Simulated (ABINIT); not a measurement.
# Image-charge energy of a doubly charged defect in two GaAs supercells

I want to compute a point defect of charge $2e$ in zinc-blende GaAs with the atoms held in place. The periodic cell repeats the defect, and its energy then contains an interaction with images that an isolated defect doesn't have. Before trusting a charge-transition level, I need the size of this error in a 5×5×5 and in a 3×4×7 supercell, and the number of atoms that would push it below 0.1 eV. I first try to get it from the volume alone, then check against an Ewald sum.

## From a lattice of charges to one sphere

A periodic array of equal charges has a finite energy only with a neutralising background. Per supercell of volume $V$, the energy of the charge with its images and the background is

$$
E_{\rm per}=-\alpha\,\frac{q^2e^2}{8\pi\varepsilon_0\varepsilon L},\qquad L=V^{1/3},
$$

where $q$ counts elementary charges and $\alpha$ depends only on the shape of the lattice. Two approximations are already in this: the defect is a point, and the crystal screens as a uniform linear dielectric. The finite extent of the charge and the potential alignment add terms in $1/L^3$, which I leave out. Since the atoms are held, $\varepsilon$ is the electronic constant.

To avoid the lattice sum, I replace the cell by a sphere of equal volume and radius $R$. The sphere is neutral and symmetric, so it has no outside field and doesn't interact with its neighbours. In units of $e^2/4\pi\varepsilon_0\varepsilon$, the point and the background contribute $-\tfrac32q^2/R$, and the background with itself $+\tfrac35q^2/R$. The sum is $-\tfrac{9}{10}q^2/R$, so the supercell energy is too low by

$$
E=\frac{9}{10}\,\frac{q^2e^2}{4\pi\varepsilon_0\varepsilon R},\qquad
\alpha_{\rm sphere}=\frac95\left(\frac{4\pi}{3}\right)^{1/3}.
$$

The sign of the sphere's error can be fixed in advance. I smear each point charge of the true lattice into a uniform ball of radius $R$. This adds the ball's self-energy, $\tfrac35q^2/R$, and weakens its attraction to the background by $\tfrac3{10}q^2/R$. Where balls overlap, their repulsion only falls. The smeared system therefore has at most the energy $E_{\rm per}+\tfrac9{10}q^2/R$ in the same units. An electrostatic energy of a smooth charge density can't be negative, so $\alpha\le\alpha_{\rm sphere}$ for every lattice.

In an anisotropic crystal I would first divide each principal coordinate by $\sqrt{\varepsilon_i}$. Poisson's equation then takes its vacuum form on a deformed lattice, and the energy keeps the form above with the geometric mean of the $\varepsilon_i$. GaAs is cubic, so its tensor is a single number and nothing is deformed.

## The numbers

The starting structure for one or more of the runs came from the Crystallography Open Database. I build the supercells from the cell in which $\varepsilon$ was computed. It is nearly free of pressure in LDA and shouldn't be read as the measured cell of GaAs. Its primitive form is

Edges and angles of the unit cell (from the cell):

| a (Å) | b (Å) | c (Å) | α (°) | β (°) | γ (°) |
| --- | --- | --- | --- | --- | --- |
| 3.909 | 3.909 | 3.909 | 60.00 | 60.00 | 60.00 |

and the inputs are

| quantity | symbol | value | unit | origin |
| --- | --- | --- | --- | --- |
| size of the defect's charge | $q$ | 2 | e | chosen condition |
| volume of the unit cell | $V_0$ | 42.229 | Å³ | from the cell |
| atoms in it | $N_0$ | 2 | – | from the cell |
| cells in the 5×5×5 supercell | $n_1$ | 125 | – | chosen condition |
| cells in the 3×4×7 supercell | $n_2$ | 84 | – | chosen condition |
| electronic dielectric constant | $\varepsilon$ | 12.77 | – | computed [1] |

[1] Computed: ABINIT 10.8.3, DFT LDA, scalar-relativistic, plane waves, HGH norm-conserving pseudopotentials.

Constants: $e^2/4\pi\varepsilon_0$ = 14.4 eV Å.

For the 5×5×5 supercell, the radius follows from $n_1V_0=4\pi R_1^3/3$:

$$
R_1=\left(\frac{3\times125\times42.229\ \text{Å}^3}{4\pi}\right)^{1/3}
=\left(\frac{15840\ \text{Å}^3}{4\pi}\right)^{1/3}=10.80\ \text{Å}.
$$

$$
E_1=\frac{0.9\times2^2\times14.4\ \text{eV Å}}{12.77\times10.80\ \text{Å}}
=\frac{0.9\times2^2\times14.4}{137.9}\ \text{eV}=0.3759\ \text{eV}.
$$

For the 3×4×7 supercell, only the number of cells changes:

$$
R_2=\left(\frac{3\times84\times42.229\ \text{Å}^3}{4\pi}\right)^{1/3}
=\left(\frac{10640\ \text{Å}^3}{4\pi}\right)^{1/3}=9.461\ \text{Å}.
$$

$$
E_2=\frac{0.9\times2^2\times14.4\ \text{eV Å}}{12.77\times9.461\ \text{Å}}
=\frac{0.9\times2^2\times14.4}{120.8}\ \text{eV}=0.4291\ \text{eV}.
$$

At fixed shape $E\propto1/L\propto N^{-1/3}$, so halving the energy costs eight times the atoms. Starting from the 5×5×5 supercell, 0.1 eV is reached at

$$
N_{0.1}=n_1N_0\left(\frac{E_1}{0.1\ \text{eV}}\right)^3
=125\times2\times\left(\frac{0.3759}{0.1}\right)^3\approx1.3\times10^4.
$$

The level between charges $q$ and $q-1$ feels the difference of two such errors. Because $E\propto q^2$, that difference is the fraction $[q^2-(q-1)^2]/q^2=(2q-1)/q^2$ of $E_1$:

$$
\delta\varepsilon=0.3759\ \text{eV}\times\frac{2\times2-1}{2^2}=0.282\ \text{eV}.
$$

Uncorrected, a donor level would lie too high by this amount and an acceptor level too low. That is a considerable fraction of the gap.

## Against the Ewald sum

| quantity | estimate | reference | unit | estimate less reference |
| --- | --- | --- | --- | --- |
| 5×5×5 supercell | 0.3759 | 0.3741 (a) | eV | +0.0018 (+0.5 %) |
| 3×4×7 supercell | 0.4291 | 0.3642 (a) | eV | +0.0649 (+17.8 %) |

(a) Ewald sum for the lattice of the supercell with the full dielectric tensor.

The Ewald sums use the same charge, volume and dielectric constant as my estimate. They test the sphere and nothing else, and both misses have the sign the bound requires.

The 5×5×5 supercell keeps the shape of the primitive cell, so its images form a face-centred cubic lattice with twelve equal nearest neighbours. A sphere is a good stand-in for such a cell, and the volume alone is enough.

In the 3×4×7 supercell the nearest images are only three cell edges away. Their repulsion lowers $\alpha$, and the sphere can't see it. The volume even gives the wrong order: by the Ewald sum the smaller, elongated supercell has the lower image energy, by 0.0099 eV. I don't count that as an advantage, since the defect's orbitals overlap more with those of the near images. For this shape I would use the Ewald value.

About 13,000 atoms is no practical route to 0.1 eV. I shall keep the compact supercell and correct for the image term, using the $\varepsilon$ of the functional in which the supercell itself is computed.

## What limits the result

The image energy is an artefact of the supercell calculation, so it is screened as that calculation screens, not as real GaAs does. LDA tends to overstate the screening in semiconductors of this kind, but an LDA supercell contains the same overstatement. For such a supercell 12.77 is the consistent input, and a smaller measured constant would make the correction too large.

With another functional, $\varepsilon$ has to be computed afresh. The energy goes as $1/\varepsilon$ and the number of atoms for a given energy as $1/\varepsilon^3$. If 12.77 were 15 % above that functional's own value, the image energy in its supercell would be about 15 % higher than mine and the atom count about half as large again. The Ewald energies would shift by the same factor as my energies.

Two limits remain even within LDA. I have left out the terms in $1/L^3$, and I show no test of how far $\varepsilon$ depends on the k mesh and the plane-wave cutoff. The close agreement with the Ewald sum for the compact supercell says nothing about either.

Measured cost of this study's runs, whether or not they are used above (ABINIT, LDA, GaAs, 2 atoms, k-mesh 12×12×12), on shared hosts:

| run | cutoff | hardware | wall time |
| --- | --- | --- | --- |
| relax cell and atoms | 26 Ha | 16 MPI ranks of Arm Neoverse V2 | 7.8 s |
| zone-centre analysis | 20 Ha | 1 thread of Arm Neoverse V2 | 0.51 s |

Each time is that of one step. Some steps read the files of earlier runs, which need not all be listed here.
